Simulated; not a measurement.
**AlN (F-43m): modes against uniaxial strain along [001]**

Wanted: the shifts of the zone-centre modes of AlN (F-43m) with strain.

Program: an electronic-structure code. Level of theory: DFT PBE, scalar-relativistic, plane waves, PAW; PAW set soft_1. Results are calculated unless marked as measured.

Most raw output is cut from this account.

**1. Starting point**

It takes space group F-43m (No. 216, cubic). Conventional cell: a = 4.368 Å, b = 4.368 Å, c = 4.368 Å, α = 90.00°, β = 90.00°, γ = 90.00°. N has 4 Al at 1.89 Å nearest. Nearest to Al lie 4 N at 1.89 Å. Farther neighbours and most contacts between anions are not listed.

**2. Bringing the structure to rest**

Harmonic phonons are second derivatives at a point where the forces vanish, and they are wanted at zero stress, so atoms and cell are relaxed first.

The input, input.yaml:

```yaml
crystal:
  lattice:
    - [0.0, 2.1839935596, 2.1839935596]
    - [2.1839935596, 0.0, 2.1839935596]
    - [2.1839935596, 2.1839935596, 0.0]
  atoms:
    - { symbol: "N", position: [0.25, 0.25, 0.25] }
    - { symbol: Al, position: [0.0, 0.0, 0.0] }
kpoints:
  mp_grid: { grid: [10, 10, 10] }
hamiltonian:
  xc: pbe
  pseudopotentials: { kind: paw, paw: { folder: soft_1 } }
scf:
  occupations: { method: gaussian, width: 0.02 }
output:
  forces: true
  stress: true
  eigenvalues: true
relax:
  adjacent_minimum: "off"
  f_tol: 0.005
  max_steps: 80
  cell: { stress_tol: 0.05 }
```

Command:

```bash
dft run input.yaml --threads 4 --pin off --max-ram 10240MiB --backend cpu --events-out ev --progress --plain --runs-dir out
```

Elapsed: 2.1 s, on 4 threads of Arm Neoverse V2, shared host; peak memory 0.28 GiB.

The steps of the relaxation:

| step | energy less that of the first step (eV) | largest force component (eV/Å) | pressure (GPa) | volume (Å³) |
| --- | --- | --- | --- | --- |
| 1 | 0.0000 | 0.0000 | 4.78 | 20.83 |
| 2 | -0.0050 | 0.0000 | 2.34 | 21.08 |
| 3 | -0.0064 | 0.0000 | 0.07 | 21.32 |
| 4 | -0.0064 | 0.0000 | 0.00 | 21.32 |
| 5* | -0.0073 | 0.0000 | 0.09 | 21.32 |
| 6 | -0.0073 | 0.0000 | 0.00 | 21.33 |
| 7* | -0.0073 | 0.0000 | 0.00 | 21.33 |

Relaxation steps marked * repeat the geometry before them on a plane-wave basis chosen anew for their cell, so energy and pressure can jump there.

Forces are held to the 24 operations that the run works with; a distortion that breaks them can't arise in this run.

| conventional cell, symmetrised | before | after | change |
| --- | --- | --- | --- |
| a (Å) | 4.368 | 4.403 | +0.8 % |
| b (Å) | 4.368 | 4.403 | +0.8 % |
| c (Å) | 4.368 | 4.403 | +0.8 % |
| volume (Å³/atom) | 10.42 | 10.67 | +2.4 % |

The relaxed structure:

```xyz
2
Lattice="0.0000 2.2013 2.2013 2.2013 0.0000 2.2013 2.2013 2.2013 0.0000" Properties=species:S:1:pos:R:3 pbc="T T T"
N     1.1006    1.1006    1.1006
Al    0.0000    0.0000    0.0000
```

This step gave:

* pressure: 0.001857 GPa
* gap on the k-mesh: 3.311 eV
* volume per atom: 10.67 Å³

In this step the volume went from 10.42 to 10.67 Å³/atom.

**3. Tight relaxation**

Phonons need small forces and stress, so the relaxation is finished with tight tolerances on 12×12×12 k points.

input.yaml, the sections that differ from step 2:

```yaml
crystal:
  lattice:
    - [0.0, 2.2012582252, 2.2012582252]
    - [2.2012582252, 0.0, 2.2012582252]
    - [2.2012582252, 2.2012582252, 0.0]
  atoms:
    - { symbol: "N", position: [0.25, 0.25, 0.25] }
    - { symbol: Al, position: [0.0, 0.0, 0.0] }
kpoints:
  mp_grid: { grid: [12, 12, 12] }
scf:
  occupations: { method: fixed }
relax:
  adjacent_minimum: "off"
  f_tol: 0.001
  max_steps: 60
  cell: { stress_tol: 0.01 }
# hamiltonian, output: as in step 2
```

Elapsed: 0.98 s, on 4 threads; peak memory 0.28 GiB.

Little changed from the start: no atom moved by 0.005 Å and no cell edge by 0.1 %.

Numbers from this step:

| Quantity | Value |
| --- | --- |
| pressure | -6.41e-4 GPa |

The forces vanish by symmetry and the pressure is -0.001 GPa, within the tolerances set. The cell now holds 10.67 Å³/atom.

**4. Modes at rest**

The modes at rest are the reference of the series, and the response to a field gives the dielectric tensor and the Born charges.

Changes to input.yaml since step 3:

```diff
@@ -16,9 +16,6 @@
 output:
-  forces: true
-  stress: true
   eigenvalues: true
-relax:
-  adjacent_minimum: "off"
-  f_tol: 0.001
-  max_steps: 60
-  cell: { stress_tol: 0.01 }
+phonons:
+  method: dfpt
+  dielectric: true
+  rigid_motions: translations
```

It took 4.7 s on 4 threads; peak memory 0.43 GiB; 17 s of CPU time.

This step gave:

* sum-rule residual before enforcement: 5.58e-5 eV/Å²
* miss of the charge sum rule: 1.13e-5 e
* point group: -43m
* highest optical mode at the zone centre (no LO-TO term): 635.4 cm⁻¹
* lowest optical zone-centre mode: 635.4 cm⁻¹
* mean high-frequency dielectric constant: 4.623
* largest Born charge (third of the trace): -2.548 e
* mean static dielectric constant: 8.648
* top of the zone-centre spectrum with the field: 868.9 cm⁻¹

Without the LO-TO term. Patterns of degenerate modes are one choice out of their space. Modes at Γ, with each element's share of the kinetic energy:

| mode | frequency (cm⁻¹) | symmetry | N % | Al % |
| --- | --- | --- | --- | --- |
| 1 | 0.0 | acoustic | 34 | 66 |
| 2 | 0.0 | acoustic | 34 | 66 |
| 3 | 0.0 | acoustic | 34 | 66 |
| 4 | 635.4 | T2 | 66 | 34 |
| 5 | 635.4 | T2 | 66 | 34 |
| 6 | 635.4 | T2 | 66 | 34 |

Displacements in mode 4 (635.4 cm⁻¹), the largest set to 1:
```
N1   0.00  1.00 -0.50
Al2  0.00 -0.52  0.26
```

Optical modes at the zone centre, without and with the macroscopic field of the longitudinal modes; each column is sorted by frequency, so a row need not hold one and the same mode. Modes with and without the field, by row:

| rank among optical modes | no field (cm⁻¹) | q along (1, 0, 0) (cm⁻¹) |
| --- | --- | --- |
| 1 | 635.4 | 635.4 |
| 2 | 635.4 | 635.4 |
| 3 | 635.4 | 868.9 |

Born charge (rows field, columns displacement) (e), principal values of the symmetric part by kind of site:

| atom | atoms with these values | low | middle | high | mean |
| --- | --- | --- | --- | --- | --- |
| N1 | 1 | -2.55 | -2.55 | -2.55 | -2.55 |
| Al2 | 1 | 2.55 | 2.55 | 2.55 | 2.55 |

In full for Al2:

```
2.55 0.00 0.00
0.00 2.55 0.00
0.00 0.00 2.55
```

High-frequency dielectric tensor:

```
4.62 0.00 0.00
0.00 4.62 0.00
0.00 0.00 4.62
```

Static dielectric tensor (ions relaxed, fixed cell):

```
8.65 0.00 0.00
0.00 8.65 0.00
0.00 0.00 8.65
```

Transverse modes. Lines of the infrared spectrum (strongest = 100):

| position (cm⁻¹) | label | relative intensity |
| --- | --- | --- |
| 635 | T2 | 100 |

Before it was imposed, the acoustic sum rule was missed by 5.6e-5 eV/Å² and the charge sum rule by 1.1e-5 e. Small misses are needed for a sound result but don't prove that mesh and cutoff are converged. The lowest optical mode is real, 635 cm⁻¹.

**5. A member of the series: uniaxial strain of +4 % along [001]**

The cell takes a uniaxial strain of +4 % along [001]. The strained length and the angles are held, while the rest of the cell and the atoms relax.

input.yaml, the sections that differ from step 4:

```yaml
crystal:
  lattice:
    - [0.0, 2.1796934477, 2.2893085544]
    - [2.1796934477, 0.0, 2.2893085544]
    - [2.1796934477, 2.1796934477, 0.0]
  atoms:
    - { symbol: "N", position: [0.25, 0.25, 0.25] }
    - { symbol: Al, position: [0.0, 0.0, 0.0] }
  conventional_axes: [[-1, 1, 1], [1, -1, 1], [1, 1, -1]]
output:
  forces: true
  stress: true
  eigenvalues: true
relax:
  adjacent_minimum: "off"
  f_tol: 0.001
  max_steps: 60
  cell: { stress_tol: 0.01, fix: [c, angles] }
# kpoints, hamiltonian, scf: as in step 4
# phonons: removed
```

Elapsed: 4.3 s, on 4 threads; peak memory 0.33 GiB.

Step by step:

| step | energy less that of the first step (eV) | largest force component (eV/Å) | pressure (GPa) | volume (Å³) |
| --- | --- | --- | --- | --- |
| 1 | 0.0000 | 0.0000 | -3.79 | 21.75 |
| 2 | -0.0005 | 0.0000 | -3.20 | 21.68 |
| 3 | -0.0007 | 0.0000 | -2.71 | 21.62 |
| 4* | -0.0005 | 0.0000 | -2.73 | 21.62 |
| 5 | -0.0005 | 0.0000 | -2.72 | 21.62 |
| 6* | -0.0005 | 0.0000 | -2.72 | 21.62 |

Relaxation steps marked * repeat the geometry before them on a plane-wave basis chosen anew for their cell, so energy and pressure can jump there.

Forces are held to the 8 operations that the run works with; a distortion that breaks them can't arise in this run.

| conventional cell, symmetrised | before | after | change |
| --- | --- | --- | --- |
| a (Å) | 3.083 | 3.073 | -0.3 % |
| b (Å) | 3.083 | 3.073 | -0.3 % |
| c (Å) | 4.579 | 4.579 | +0.0 % |
| volume (Å³/atom) | 10.88 | 10.81 | -0.6 % |

The relaxed structure:

```xyz
2
Lattice="0.0000 2.1731 2.2893 2.1731 0.0000 2.2893 2.1731 2.1731 0.0000" Properties=species:S:1:pos:R:3 pbc="T T T"
N     1.0865    1.0865    1.1447
Al    0.0000    0.0000    0.0000
```

Numbers from this step:

```
pressure          : -2.716 GPa
gap on the k-mesh : 3.144 eV
volume per atom   : 10.81 Å³
```

The forces vanish by symmetry.

**6. Zone-centre modes of the member: uniaxial strain of +4 % along [001]**

The zone-centre modes follow for uniaxial strain of +4 % along [001], with the response to a field.

input.yaml, the sections that differ from step 5:

```yaml
crystal:
  lattice:
    - [0.0, 2.1730882617, 2.2893085544]
    - [2.1730882617, 0.0, 2.2893085544]
    - [2.1730882617, 2.1730882617, 0.0]
  atoms:
    - { symbol: "N", position: [0.25, 0.25, 0.25] }
    - { symbol: Al, position: [0.0, 0.0, 0.0] }
output:
  eigenvalues: true
phonons:
  method: dfpt
  dielectric: true
  rigid_motions: translations
# kpoints, hamiltonian, scf: as in step 5
# relax: removed
```

The job ended after 27 s (4 threads; peak memory 0.93 GiB).

This step gave:

* sum-rule residual before enforcement: 8.49e-5 eV/Å²
* miss of the charge sum rule: 5.12e-4 e
* estimated error of the dielectric tensor: 0.01184
* estimated error of the Born charges: 0.008916 e
* point group: -42m
* highest optical mode at the zone centre (no LO-TO term): 634.0 cm⁻¹
* lowest optical zone-centre mode: 613.2 cm⁻¹
* mean high-frequency dielectric constant: 4.669
* largest Born charge (third of the trace): -2.556 e
* mean static dielectric constant: 8.863
* top of the zone-centre spectrum with the field: 869.6 cm⁻¹

Without the LO-TO term. Patterns of degenerate modes are one choice out of their space. The modes at Γ (shares of kinetic energy by element, %):

| mode | frequency (cm⁻¹) | symmetry | N % | Al % |
| --- | --- | --- | --- | --- |
| 1 | 0.0 | acoustic | 34 | 66 |
| 2 | 0.0 | acoustic | 34 | 66 |
| 3 | 0.0 | acoustic | 34 | 66 |
| 4 | 613.2 | E | 66 | 34 |
| 5 | 613.2 | E | 66 | 34 |
| 6 | 634.0 | B2 | 66 | 34 |

Transverse modes. Lines of the infrared spectrum (strongest = 100):

| position (cm⁻¹) | label | relative intensity |
| --- | --- | --- |
| 613 | E | 100 |
| 634 | B2 | 52 |

Without the LO-TO term the lowest optical mode is real, 613 cm⁻¹, and the highest lies at 634.0 cm⁻¹.

**7. A member of the series: uniaxial strain of -4 % along [001]**

The cell takes a uniaxial strain of -4 % along [001]. The strained length and the angles are held, while the rest of the cell and the atoms relax.

input.yaml, the sections that differ from step 6:

```yaml
crystal:
  lattice:
    - [0.0, 2.2252483124, 2.113207896]
    - [2.2252483124, 0.0, 2.113207896]
    - [2.2252483124, 2.2252483124, 0.0]
  atoms:
    - { symbol: "N", position: [0.25, 0.25, 0.25] }
    - { symbol: Al, position: [0.0, 0.0, 0.0] }
  conventional_axes: [[-1, 1, 1], [1, -1, 1], [1, 1, -1]]
output:
  forces: true
  stress: true
  eigenvalues: true
relax:
  adjacent_minimum: "off"
  f_tol: 0.001
  max_steps: 60
  cell: { stress_tol: 0.01, fix: [c, angles] }
# kpoints, hamiltonian, scf: as in step 6
# phonons: removed
```

Run time: 4.1 s. Hardware: 4 threads; peak memory 0.33 GiB.

The steps of the relaxation:

| step | energy less that of the first step (eV) | largest force component (eV/Å) | pressure (GPa) | volume (Å³) |
| --- | --- | --- | --- | --- |
| 1 | 0.0000 | 0.0000 | 3.61 | 20.93 |
| 2 | -0.0005 | 0.0000 | 2.82 | 21.01 |
| 3 | -0.0006 | 0.0000 | 2.04 | 21.08 |
| 4* | -0.0009 | 0.0000 | 2.06 | 21.08 |
| 5 | -0.0009 | 0.0000 | 2.03 | 21.09 |
| 6* | -0.0009 | 0.0000 | 2.03 | 21.09 |

Relaxation steps marked * repeat the geometry before them on a plane-wave basis chosen anew for their cell, so energy and pressure can jump there.

Forces are held to the 8 operations that the run works with; a distortion that breaks them can't arise in this run.

| conventional cell, symmetrised | before | after | change |
| --- | --- | --- | --- |
| a (Å) | 3.147 | 3.159 | +0.4 % |
| b (Å) | 3.147 | 3.159 | +0.4 % |
| c (Å) | 4.226 | 4.226 | -0.0 % |
| volume (Å³/atom) | 10.46 | 10.54 | +0.8 % |

Final coordinates:

```xyz
2
Lattice="0.0000 2.2337 2.1132 2.2337 0.0000 2.1132 2.2337 2.2337 0.0000" Properties=species:S:1:pos:R:3 pbc="T T T"
N     1.1169    1.1169    1.0566
Al    0.0000    0.0000    0.0000
```

Numbers from this step:

```
pressure          : 2.027 GPa
gap on the k-mesh : 3.040 eV
volume per atom   : 10.54 Å³
```

The forces vanish by symmetry.

**8. Zone-centre modes of the member: uniaxial strain of -4 % along [001]**

The zone-centre modes follow for uniaxial strain of -4 % along [001], with the response to a field.

input.yaml, the sections that differ from step 7:

```yaml
crystal:
  lattice:
    - [0.0, 2.2337136152, 2.113207896]
    - [2.2337136152, 0.0, 2.113207896]
    - [2.2337136152, 2.2337136152, 0.0]
  atoms:
    - { symbol: "N", position: [0.25, 0.25, 0.25] }
    - { symbol: Al, position: [0.0, 0.0, 0.0] }
output:
  eigenvalues: true
phonons:
  method: dfpt
  dielectric: true
  rigid_motions: translations
# kpoints, hamiltonian, scf: as in step 7
# relax: removed
```

It took 18 s on 4 threads; peak memory 0.73 GiB.

Numbers from this step:

```yaml
sum_rule_residual_before_enforcement: 8.41e-5 eV/Å²
miss_of_the_charge_sum_rule: 8.60e-6 e
highest_optical_mode_at_the_zone_centre_no_lo_to_term: 651.7 cm⁻¹
lowest_optical_zone_centre_mode: 625.2 cm⁻¹
mean_high_frequency_dielectric_constant: 4.617
largest_born_charge_third_of_the_trace: -2.554 e
mean_static_dielectric_constant: 8.613
top_of_the_zone_centre_spectrum_with_the_field: 887.0 cm⁻¹
```

Without the LO-TO term. Patterns of degenerate modes are one choice out of their space. Modes at Γ, with each element's share of the kinetic energy:

| mode | frequency (cm⁻¹) | symmetry | N % | Al % |
| --- | --- | --- | --- | --- |
| 1 | 0.0 | acoustic | 34 | 66 |
| 2 | 0.0 | acoustic | 34 | 66 |
| 3 | 0.0 | acoustic | 34 | 66 |
| 4 | 625.2 | B2 | 66 | 34 |
| 5 | 651.7 | E | 66 | 34 |
| 6 | 651.7 | E | 66 | 34 |

Transverse modes. Lines of the infrared spectrum (strongest = 100):

| position (cm⁻¹) | label | relative intensity |
| --- | --- | --- |
| 625 | B2 | 49 |
| 652 | E | 100 |

Without the LO-TO term the lowest optical mode is real, 625 cm⁻¹, and the highest lies at 651.7 cm⁻¹.

Between step 4 and this run (strain -4 %) the value for the highest optical mode at the zone centre (no LO-TO term) moves from 635 cm⁻¹ to 652 cm⁻¹ (+3 %).

**9. The series together**

The members are set side by side, also those not shown above.

Stress is positive in compression; energies are extrapolated to zero smearing, and E0 is that at rest; the axis is the direction of the strain; the edges not held and the atoms are relaxed in each cell. State of the crystal along the series:

| strain (%) | stress along the axis (GPa) | free strain along [100] (%) | free strain along [010] (%) | E - E0 (meV/atom) | gap on mesh (eV) | ε∞ along the axis | ε∞ across the axis, mean | ε0 along the axis | ε0 across the axis, mean | largest Born charge in size, a third of the trace (e) | top mode with the field, highest of q along x, y and z (cm⁻¹) |
| --- | --- | --- | --- | --- | --- | --- | --- | --- | --- | --- | --- |
| -4 | 6.08 | 1.474 | 1.474 | 8.72 | 3.04 | 4.656 | 4.598 | 8.806 | 8.517 | 2.554 | 887 |
| -3 | 4.76 | 1.09 | 1.09 | 5.015 | 3.102 | 4.642 | 4.602 | 8.74 | 8.537 | 2.551 | 882.9 |
| -2 | 3.308 | 0.7153 | 0.7153 | 2.275 | 3.168 | 4.632 | 4.608 | 8.692 | 8.566 | 2.549 | 878.5 |
| -1 | 1.72 | 0.3518 | 0.3518 | 0.5698 | 3.238 | 4.625 | 4.615 | 8.661 | 8.602 | 2.548 | 873.8 |
| 0 | -6.41e-4 | 0 | 0 | 0 | 3.311 | 4.623 | 4.623 | 8.648 | 8.648 | 2.548 | 868.9 |
| 1 | -1.852 | -0.3394 | -0.3394 | 0.5967 | 3.272 | 4.626 | 4.633 | 8.652 | 8.701 | 2.549 | 870 |
| 2 | -3.831 | -0.6661 | -0.6661 | 2.464 | 3.23 | 4.633 | 4.644 | 8.673 | 8.762 | 2.551 | 870.4 |
| 3 | -5.932 | -0.9797 | -0.9797 | 5.651 | 3.187 | 4.644 | 4.657 | 8.712 | 8.832 | 2.553 | 870.3 |
| 4 | -8.148 | -1.28 | -1.28 | 10.21 | 3.144 | 4.662 | 4.672 | 8.768 | 8.911 | 2.556 | 869.6 |

Without the LO-TO term; optical modes are counted from below at rest and tracked from member to member by their patterns, and modes that stay within 0.3 cm⁻¹ of each other stand once; labels, where given, are those at rest; the edges not held and the atoms are relaxed in each cell. Optical modes along the series:

| strain (%) | optical mode 1 T2, doublet (cm⁻¹) | optical mode 2 T2, singlet (cm⁻¹) |
| --- | --- | --- |
| -4 | 651.7 | 625.2 |
| -3 | 648.2 | 628.8 |
| -2 | 644.3 | 631.7 |
| -1 | 640 | 633.9 |
| 0 | 635.4 | 635.4 |
| 1 | 630.3 | 636.1 |
| 2 | 625 | 636.2 |
| 3 | 619.2 | 635.5 |
| 4 | 613.2 | 634 |

Value and slope at zero strain of a cubic (a lower polynomial where under five rows exist) through the rows within 2 % of rest. Slopes at rest:

| mode | frequency (cm⁻¹) | shift per percent of strain (cm⁻¹) | shift per GPa of compressive stress (cm⁻¹) |
| --- | --- | --- | --- |
| optical mode 1 T2, doublet | 635.4 | -4.85 | 2.72 |
| optical mode 2 T2, singlet | 635.4 | 1.13 | -0.63 |

**10. What came out**

| Quantity | Value |
| --- | --- |
| members | 9 |
| highest optical mode at the zone centre (no LO-TO term), at rest | 635.4 cm⁻¹ |
| Young’s modulus along [001] | 179 GPa |
| optical mode 1 T2, doublet, shift per percent | -4.85 cm⁻¹ |
| optical mode 2 T2, singlet, shift per percent | 1.13 cm⁻¹ |

The stress changes by 1.79 GPa for each percent, a Young’s modulus of 179 GPa along [001]. For each percent the free edge responds with -0.35 %. The strain lowers the symmetry: the level at 635.4 cm⁻¹ splits, into 651.7 and 625.2 cm⁻¹ at -4 %. Within 2 % of rest optical mode 2 T2, singlet bends away from a straight line, so a single slope holds only near rest. The fastest shift in the table of slopes is -4.8 cm⁻¹ for each percent (optical mode 1 T2, doublet), or 2.7 cm⁻¹ for each GPa of compressive stress. For small strain, the measured shift of a line that Raman or infrared light can see, divided by its slope, estimates the stress, if the state of stress is of this kind. For infrared-active modes these slopes hold for the transverse lines; longitudinal ones carry the field and shift otherwise. These are harmonic frequencies at zero temperature: anharmonic shifts, linewidths and thermal expansion are left out. Only the zone centre was solved, so an instability at another wavevector cannot show here.

[Logs are printed without paths, hosts, clocks, repeated set-up lines and the standing remarks that a program may print on its own settings, such as how far it seeks lower states.]

[Hosts, paths, dates, database ids (printed as entryN), source tags and the programs' standing remarks are cut or masked in the printed files.]
